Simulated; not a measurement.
# ReSe2 (layers cut from the bulk crystal): converging the G0W0 gap

How do accuracy and time trade against each other in G0W0 on ReSe2 (layers cut from the bulk crystal)?

Program: an electronic-structure code. Level of theory: G0W0 on PBEsol, plane waves, PAW; PAW set soft_1. Results are calculated unless marked as measured.

**1. Starting point**

The cell holds 12 atoms: 8 Se and 4 Re. Cell: a = 6.517 Å, b = 6.706 Å, c = 30.800 Å, α = 90.0°, β = 90.0°, γ = 119.8°. It derives from ReSe2. Vacuum lies along c.

The structure was relaxed with PBEsol-D3(BJ). The runs that relaxed it are not among those shown. Spin-orbit coupling is left out unless a step names it. The Coulomb interaction is cut off across the vacuum.

**2. 393 empty bands, screening to 28 eV**

Now the one-shot GW correction: screening in the RPA, then the self-energy of the levels asked for. This step takes PAW set soft_1 files.

input.yaml reads:

```yaml
crystal:
  lattice:
    - [6.5168608899, -0.0687736726, 0.0]
    - [-3.2676615932, 5.8562068864, 0.0]
    - [0.0, 0.0, 30.8]
  atoms:
    - { symbol: Se, position: [0.9771816701, 0.3358341485, 0.445517196] }
    - { symbol: Se, position: [0.4865001905, 0.3878911192, 0.4386807865] }
    - { symbol: Se, position: [0.9872324562, 0.8465775793, 0.4594047552] }
    - { symbol: Se, position: [0.4805923478, 0.8814252825, 0.4536492854] }
    - { symbol: Re, position: [0.2021173185, 0.234041881, 0.4993166992] }
    - { symbol: Re, position: [0.6500650875, 0.2616883945, 0.497913531] }
    - { symbol: Re, position: [0.1481542775, 0.6246665988, 0.502086469] }
    - { symbol: Re, position: [0.5961020465, 0.6523131123, 0.5006833008] }
    - { symbol: Se, position: [0.8109869088, 0.039777414, 0.5405952448] }
    - { symbol: Se, position: [0.3176270172, 0.0049297109, 0.5463507146] }
    - { symbol: Se, position: [0.3117191745, 0.4984638741, 0.5613192135] }
    - { symbol: Se, position: [0.8210376949, 0.5505208449, 0.554482804] }
  periodic: [true, true, false]
kpoints:
  mp_grid: { grid: [2, 2, 1] }
hamiltonian:
  xc: pbesol
  pseudopotentials: { kind: paw, paw: { folder: soft_1 }, xc_functional: pbe }
scf:
  occupations: { method: fixed }
gw:
  n_empty_bands: 393
  ecut_chi: 28
  qp_bands: [v4, c4]
  qp_kpoints: band_edges
  screening: { model: contour_deformation }
```

The run is started by

```console
$ dft run input.yaml --threads 4 --pin off --max-ram 17510MiB --backend cpu --events-out ev --progress --plain --runs-dir out
```

Numbers of over 12 decimals in the logs are rounded to 6 here.

Output:

```text
Engine: dft, aarch64-unknown-linux-gnu
Pseudopotentials: kind: paw
Pseudopotential: Se, paw, valence charge 16, recommended cutoff 420 eV (normal), soft_1/Se.paw
Pseudopotential: Re, paw, valence charge 15, recommended cutoff 420 eV (normal), soft_1/Re.paw
Functional definition: PBEsol
  exchange = pbesol_x
  correlation = pbesol_c
Crystal: 12 atoms, lattice volume = 1168.532 Å³
Basis set: ecut = 420 eV, 22787 PW (Γ)
Bands: 113, of which v1, the nominal top of the filled ones, is band 94 counted from 1 (93 counted from 0)
Symmetry: 2 space group operations
Space group: P-1 (ITA 2), of the structure as read, at distance tolerance 1.1e-4 Å
k-points: 4
Non-local potential: Se, projectors of the file, l = 0: 2, l = 1: 2, l = 2: 3, l = 3: 1
Non-local potential: Re, projectors of the file, l = 0: 3, l = 1: 2, l = 2: 2, l = 3: 1
PAW form: soft (Blöchl's): semilocal exchange-correlation on the pseudo side does not see the compensation charge
PAW frozen core: Se, regenerated for the run's functional, and the local potential with it (the file was generated under x = pbe(κ = 0.804, μ = 0.219515), c = pbe(β = 0.066725))
PAW frozen core: Re, regenerated for the run's functional, and the local potential with it (the file was generated under x = pbe(κ = 0.804, μ = 0.219515), c = pbe(β = 0.066725))
PAW one-centre angular grid: Se, 590 points (default); XC on 64 Gauss nodes
PAW one-centre angular grid: Re, 590 points (default); XC on 64 Gauss nodes
Initial density: superposition of atomic densities (neutral atoms: chi_scale 0, normalization atom)
Initial wavefunctions: pseudopotential atomic-orbital guess
Functional: x = pbesol(κ = 0.804, μ = 0.123457), c = pbesol(β = 0.046)
SCF iter   1: F=—  HF=-86353.722678 eV  |F-HF|=—  |Δ(HF+E_count)|=         —  Δρ=1.65e-2  dr2=7.26e0  ethr=3.10e-3  ⟨swp⟩=7.0  Hψ=1799  notcnv=0  defer=60
preconditioner: auto → Resta (q_TF=auto, 2.012 Å⁻¹)  ε∞=2.1  [insulator: Δε(μ)=1.539 eV  Ē_g=9.127 eV  n_scr=158 (ndim 8)  ℏωp=9.5 eV  f_vac=0.771  ε∞_Penn≈2.1  vacuum switching on, ρ_ref=6.0e-3 e/Å³]
SCF iter   2: F=—  HF=-86352.689984 eV  |F-HF|=—  |Δ(HF+E_count)|=    1.03e0  Δρ=1.42e-2  dr2=4.40e0  ethr=3.10e-3  ⟨swp⟩=4.0  Hψ=856  notcnv=0  defer=65
SCF iter   3: F=—  HF=-86352.230489 eV  |F-HF|=—  |Δ(HF+E_count)|=   4.59e-1  Δρ=7.00e-3  dr2=1.49e0  ethr=2.34e-3  ⟨swp⟩=4.5  Hψ=736  notcnv=0  defer=65
SCF iter   4: F=—  HF=-86352.044144 eV  |F-HF|=—  |Δ(HF+E_count)|=   1.86e-1  Δρ=3.54e-3  dr2=3.05e-1  ethr=7.91e-4  ⟨swp⟩=3.0  Hψ=706  notcnv=0  defer=67
SCF iter   5: F=—  HF=-86351.994469 eV  |F-HF|=—  |Δ(HF+E_count)|=   4.97e-2  Δρ=1.78e-3  dr2=5.86e-2  ethr=1.62e-4  ⟨swp⟩=4.0  Hψ=786  notcnv=0  defer=68
SCF iter   6: F=—  HF=-86351.988771 eV  |F-HF|=—  |Δ(HF+E_count)|=   5.70e-3  Δρ=5.35e-4  dr2=3.81e-3  ethr=3.12e-5  ⟨swp⟩=3.0  Hψ=596  notcnv=0  defer=68
SCF iter   7: F=—  HF=-86351.989305 eV  |F-HF|=—  |Δ(HF+E_count)|=   5.34e-4  Δρ=1.73e-4  dr2=2.76e-4  ethr=2.03e-6  ⟨swp⟩=3.0  Hψ=686  notcnv=0  defer=68
SCF iter   8: F=—  HF=-86351.989501 eV  |F-HF|=—  |Δ(HF+E_count)|=   1.96e-4  Δρ=4.30e-5  dr2=2.34e-5  ethr=1.47e-7  ⟨swp⟩=3.0  Hψ=864  notcnv=0  defer=68
SCF iter   9: F=—  HF=-86351.989510 eV  |F-HF|=—  |Δ(HF+E_count)|=   9.21e-6  Δρ=9.76e-6  dr2=1.35e-6  ethr=1.24e-8  ⟨swp⟩=4.0  Hψ=960  notcnv=0  defer=66
SCF iter  10: F=—  HF=-86351.989511 eV  |F-HF|=—  |Δ(HF+E_count)|=   1.78e-7  Δρ=3.51e-6  dr2=2.27e-7  ethr=7.18e-10  ⟨swp⟩=4.0  Hψ=1062  notcnv=0  defer=66
SCF iter  11: F=-86351.989511 eV  HF=-86351.989511 eV  |F-HF|=6.94e-9  |Δ(HF+E_count)|=   1.76e-7  Δρ=1.16e-6  dr2=3.27e-8  ethr=5.32e-11  ⟨swp⟩=23.2  Hψ=2739  notcnv=0
SCF 1 converged in 11 iterations: F = -86351.989511 eV  dr2 = 3.27e-8
  greatest PAW one-centre occupation: 1.000 electrons in one spin orbital (limit 2), on the Se atom at site 10 (counted from 0), in its partial waves of l = 2
NSCF: frozen V_eff on 4 k-points
G₀W₀ screening: q 1/4
[... further progress lines ...]
NSCF: frozen V_eff on 1 k-points
SCF converged after 11 iterations
Free energy (F): -86351.989511 eV
Harris-Foulkes:  -86351.989511 eV  (|F-HF|=6.94e-9)
Internal energy: -86351.989511 eV  (E = F + TS)
E sigma→0 (E₀):  -86351.989511 eV
Fermi energy:    -5.070832 eV
--- Per-component energies (eV) ---
  E_band       = -6818.168182
  E_kinetic    = 2987.942228
  E_local      = -538498.403544  (includes V_loc(G=0)·N_el)
  E_nonlocal   = -2486.482388
  E_hartree    = 267597.104577
  E_xc         = -2095.607568
  E_vxc        = -1885.598682  (∫ρ·V_xc dr)
  E_paw        = -50996.086970  (= ΣΔE_a)
  E_vpaw       = -2129.767516  (= ΣTr[D̂ρ^β])
  E_aug_tail   = -0.002718  (compensation charges beyond the density's cutoff)
  E_ewald      = 237130.545951
  E_core_change = 9.000921  (= ΣΔE_core)
  E_smearing   = -0.000000  (= −TS)
  E_closure    = 0.000000  (closes the sum)
  Σ components = -86351.989511   (vs F -86351.989511, Δ=0.00e0)
--- Band table (eV) ---
  k-point 0: bands = [... 90 lower, -5.5300, -5.5262, -5.1226, -5.0708, -3.7531, -3.1650, -3.0239, -2.9577, ... 15 higher]
  k-point 1: bands = [... 90 lower, -6.0285, -5.8536, -5.5217, -5.1486, -3.6813, -3.4093, -3.2458, -3.1616, ... 15 higher]
  k-point 2: bands = [... 90 lower, -5.8167, -5.7371, -5.6976, -5.4300, -3.5145, -3.4596, -3.4481, -3.3212, ... 15 higher]
  k-point 3: bands = [... 90 lower, -5.9849, -5.9018, -5.5965, -5.5395, -3.5863, -3.3166, -3.2621, -3.1266, ... 15 higher]
  ° read free of the cell's end (the report's vacuum.weakly_bound_levels)
--- G₀W₀: contour deformation, 7 samples at zero and on the imaginary axis and 1 off it, 4 q-points, 393 empty bands' worth ---
  eigenvalues of the whole cell's RPA ε∞ on this k-mesh (on a slab, of 1 + 4πα/V) = 1.1708, 3.9825, 4.4227; static W/v taken at q = 0 is 0.446455
  gw.qp_kpoints: band_edges: 4 of 4 stored k-points solved, in 1 pass; an edge of the gap read off the rows below is read off those points alone
    ik  band        ε_KS         Σx   Σc(E_QP)       V_xc       Z   E_QP_lin       E_QP  E_QP is
     0    91     -5.5300   -19.3432     2.2069   -17.4295  0.7388    -5.2392    -5.2368  root
     0    92     -5.5262   -21.7500     2.0454   -20.1987  0.7320    -5.0382    -5.0320  root
     0    93     -5.1226   -20.8264     2.1401   -19.1294  0.7405    -4.6845    -4.6795  root
     0    94     -5.0708   -21.3390     1.8964   -19.9334  0.7355    -4.5857    -4.5800  root
     0    95     -3.7531   -15.0588    -2.6191   -18.7130  0.7419    -2.6626    -2.7180  root
     0    96     -3.1650   -15.1666    -2.9414   -19.1769  0.7387    -2.0291    -2.0961  root
     0    97     -3.0239   -16.5905    -3.0573   -20.7847  0.7305    -1.7981    -1.8870  root
     0    98     -2.9577   -15.7233    -3.1631   -19.9680  0.7308    -1.8010    -1.8762  root
     1    91     -6.0285   -19.6193     2.2631   -17.6667  0.7330    -5.7208    -5.7178  root
     1    92     -5.8536   -19.0865     2.2784   -17.0418  0.7313    -5.6216    -5.6199  root
     1    93     -5.5217   -21.4069     2.1054   -19.7785  0.7293    -5.0507    -5.0446  root
     1    94     -5.1486   -21.1348     2.0807   -19.5277  0.7377    -4.6806    -4.6750  root
     1    95     -3.6813   -15.0616    -2.7871   -18.8686  0.7392    -2.6076    -2.6614  root
     1    96     -3.4093   -14.9911    -3.0074   -19.0545  0.7398    -2.2908    -2.3532  root
     1    97     -3.2458   -15.6106    -3.3074   -20.0673  0.7414    -2.0094    -2.0965  root
     1    98     -3.1616   -17.3599    -2.9748   -21.4861  0.7308    -1.9190    -2.0101  root
     2    91     -5.8167   -20.3253     2.3123   -18.3598  0.7270    -5.4735    -5.4699  root
     2    92     -5.7371   -18.9476     2.2394   -16.9460  0.7349    -5.5010    -5.4993  root
     2    93     -5.6976   -20.3798     2.3233   -18.3968  0.7324    -5.3606    -5.3573  root
     2    94     -5.4300   -20.1054     2.1803   -18.3008  0.7362    -5.0582    -5.0544  root
     2    95     -3.5145   -15.8292    -2.7934   -19.6955  0.7373    -2.3770    -2.4416  root
     2    96     -3.4596   -15.5003    -3.1755   -19.7793  0.7390    -2.2835    -2.3561  root
     2    97     -3.4481   -15.4232    -2.9198   -19.4019  0.7377    -2.3258    -2.3892  root
     2    98     -3.3212   -16.5407    -3.0638   -20.7563  0.7369    -2.0817    -2.1694  root
     3    91     -5.9849   -20.5167     2.3058   -18.5743  0.7266    -5.6255    -5.6214  root
     3    92     -5.9018   -19.9802     2.2723   -18.0403  0.7338    -5.5726    -5.5694  root
     3    93     -5.5965   -18.7131     2.3030   -16.6212  0.7368    -5.3868    -5.3854  root
     3    94     -5.5395   -21.0885     2.2300   -19.2809  0.7327    -5.1220    -5.1171  root
     3    95     -3.5863   -15.6696    -3.1350   -19.9328  0.7416    -2.3790    -2.4582  root
     3    96     -3.3166   -14.6947    -3.0188   -18.7478  0.7400    -2.2230    -2.2823  root
     3    97     -3.2621   -16.2806    -3.0545   -20.4588  0.7342    -2.0572    -2.1385  root
     3    98     -3.1266   -15.7832    -3.0088   -19.8812  0.7371    -1.9640    -2.0375  root
```

Run time: 3.3 min. Hardware: 4 threads of Arm Neoverse V2, shared host; peak memory 6.9 GiB; 13 min of CPU time.

The column dr2 measures how far the density is from self-consistency, as an energy; F and HF (Harris–Foulkes) agree once it is small.

This step gave:

- bands summed: 487
- plane waves in the screening matrix: 385
- q-points in the mesh: 4
- G0W0 gap on the mesh: 1.862 eV
- k of the valence top: 0, 0, 0
- k of the conduction bottom: 0, 0, 0
- starting gap on the mesh: 1.318 eV
- Z at the valence top: 0.7355
- Z at the conduction bottom: 0.7419
- least direct G0W0 gap on the computed points: 1.862 eV

The gap on the mesh goes from 1.32 eV to 1.86 eV, a correction of +0.54 eV. Between the two edge states, bare exchange in place of the xc potential would open the gap by 5.06 eV, and correlation takes back 4.52 eV.

**3. 938 empty bands, screening to 50 eV**

Another rung: the empty bands reach about as high as the screening cutoff, so the two stay in balance.

Changes to input.yaml since step 2:

```diff
@@ -26,5 +26,6 @@
   occupations: { method: fixed }
+  convergence: { dr2_threshold: 1.0e-10 }
 gw:
-  n_empty_bands: 393
-  ecut_chi: 28
+  n_empty_bands: 938
+  ecut_chi: 50.0
   qp_bands: [v4, c4]
```

Output:

```text
[...]
Crystal: 12 atoms, lattice volume = 1168.532 Å³
Basis set: ecut = 420 eV, 22787 PW (Γ)
Bands: 113, of which v1, the nominal top of the filled ones, is band 94 counted from 1 (93 counted from 0)
[... 1 set-up line as in the run before ...]
[...]
k-points: 4
[...]
SCF iter   1: F=—  HF=-86353.722678 eV  |F-HF|=—  |Δ(HF+E_count)|=         —  Δρ=1.65e-2  dr2=7.26e0  ethr=3.10e-3  ⟨swp⟩=7.0  Hψ=1799  notcnv=0  defer=60
[...]
SCF iter  16: F=-86351.989511 eV  HF=-86351.989511 eV  |F-HF|=3.49e-10  |Δ(HF+E_count)|=    0.00e0  Δρ=1.77e-8  dr2=6.00e-12  ethr=1.00e-12  ⟨swp⟩=2.8  Hψ=807  notcnv=0
SCF 1 converged in 16 iterations: F = -86351.989511 eV  dr2 = 6.00e-12
[...]
NSCF: frozen V_eff on 4 k-points
G₀W₀ screening: q 1/4
[... further progress lines ...]
[...]
SCF converged after 16 iterations
Free energy (F): -86351.989511 eV
[...]
Internal energy: -86351.989511 eV  (E = F + TS)
E sigma→0 (E₀):  -86351.989511 eV
Fermi energy:    -5.070619 eV
[...]
--- Band table (eV) ---
  k-point 0: bands = [... 90 lower, -5.5298, -5.5260, -5.1224, -5.0706, -3.7529, -3.1648, -3.0237, -2.9575, ... 15 higher]
  k-point 1: bands = [... 90 lower, -6.0282, -5.8534, -5.5215, -5.1483, -3.6811, -3.4091, -3.2456, -3.1614, ... 15 higher]
  k-point 2: bands = [... 90 lower, -5.8165, -5.7369, -5.6973, -5.4298, -3.5143, -3.4594, -3.4479, -3.3209, ... 15 higher]
  k-point 3: bands = [... 90 lower, -5.9847, -5.9016, -5.5963, -5.5393, -3.5861, -3.3164, -3.2619, -3.1264, ... 15 higher]
  ° read free of the cell's end (the report's vacuum.weakly_bound_levels)
[...]
0    91     -5.5298   -19.3432     1.9162   -17.4295  0.7320    -5.5273    -5.5273  root
     0    92     -5.5260   -21.7500     1.7172   -20.1987  0.7250    -5.3608    -5.3601  root
     0    93     -5.1224   -20.8264     1.8211   -19.1294  0.7334    -4.9988    -4.9984  root
     0    94     -5.0706   -21.3390     1.5686   -19.9334  0.7283    -4.9083    -4.9076  root
     0    95     -3.7529   -15.0588    -2.8872   -18.7130  0.7343    -2.9630    -2.9858  root
     0    96     -3.1648   -15.1666    -3.2050   -19.1768  0.7316    -2.3314    -2.3595  root
     0    97     -3.0237   -16.5905    -3.3269   -20.7847  0.7228    -2.1179    -2.1564  root
     0    98     -2.9575   -15.7233    -3.4239   -19.9680  0.7237    -2.1032    -2.1367  root
[...]
3    95     -3.5861   -15.6696    -3.4047   -19.9328  0.7344    -2.6957    -2.7277  root
     3    96     -3.3164   -14.6947    -3.2785   -18.7478  0.7332    -2.5164    -2.5417  root
     3    97     -3.2619   -16.2806    -3.3239   -20.4588  0.7268    -2.3737    -2.4076  root
     3    98     -3.1264   -15.7832    -3.2781   -19.8812  0.7300    -2.2752    -2.3065  root
```

Wall time 15 min (4 threads); peak memory 13 GiB; 58 min of CPU time.

This step gave:

- bands summed: 1032
- plane waves in the screening matrix: 931
- q-points in the mesh: 4
- G0W0 gap on the mesh: 1.922 eV
- k of the valence top: 0, 0, 0
- k of the conduction bottom: 0, 0, 0
- starting gap on the mesh: 1.318 eV
- Z at the valence top: 0.7283
- Z at the conduction bottom: 0.7343
- least direct G0W0 gap on the computed points: 1.922 eV

Against the run with 2×2×1 mesh, 393 empty bands, screening to 28 eV, PAW set soft_1 files, the gap moves by +0.06 eV.

**4. Side by side**

Times are wall times on 4 threads of Arm Neoverse V2, shared host, good to a factor of about two.

```csv
mesh,files,frequency,bands summed,cutoff (eV),start (eV),G0W0 (eV),time,host memory (GiB)
2×2×1,PAW set soft_1,contour deformation,487,28,1.318,1.862,3.3 min,6.9
2×2×1,PAW set soft_1,contour deformation,1032,50,1.318,1.922,15 min,13
```

How the two edges are built up, in eV (the quasiparticle level is the starting level plus Σx plus Σc less Vxc):

```csv
run,edge,start,Σx,Σc,Vxc,Z,QP
487 bands,valence top,-5.07,-21.34,1.90,-19.93,0.74,-4.58
487 bands,conduction bottom,-3.75,-15.06,-2.62,-18.71,0.74,-2.72
1032 bands,valence top,-5.07,-21.34,1.57,-19.93,0.73,-4.91
1032 bands,conduction bottom,-3.75,-15.06,-2.89,-18.71,0.73,-2.99
```

**5. Results**

| Quantity | Value |
| --- | --- |
| 487 bands, 28 eV | 1.862 eV |
| 1032 bands, 50 eV | 1.922 eV |
| estimated limit in bands and cutoff | 1.98 eV |
| mesh and start | 2×2×1, PBEsol |

What this shows: A line in one over the bands through the two rungs gives 1.98 eV, +0.05 eV from the top rung; with two points alone it is an unchecked estimate. The rungs stand 0.11 eV (487 bands) and 0.05 eV (1032 bands) from it. From 487 to 1032 bands the gap moves by +0.06 eV while the time grows 4.5-fold. Σc changes by −0.33 eV at the valence top and −0.27 eV at the conduction bottom, so the levels themselves move more than the gap between them. The mesh in the plane is coarse for a sheet; gap and any exciton binding can still move on denser ones. The runs have no spin polarisation. For a closed low-spin shell that is the natural state; where a d or f shell is open it is a constraint, and the gap is then not the crystal's own. With d states at the gap, one-shot GW leans hard on its start. The many-body steps are scalar-relativistic: spin-orbit coupling is not in them.

[Paths, hosts, dates, memory and timing lines, banners, echoed tables and standing remarks are left out of the program output.]

[Logs are printed without paths, hosts, clocks, repeated set-up lines and the standing remarks that a program may print on its own settings, such as how far it seeks lower states.]

[Runs of the session that timed out or met a known fault of the program may be left out.]

[Cells called generated may have been cut or substituted from an entry of the Crystallography Open Database or the Materials Project.]

[Hosts, paths, dates, database ids (printed as entryN), source tags and the programs' standing remarks are cut or masked in the printed files.]
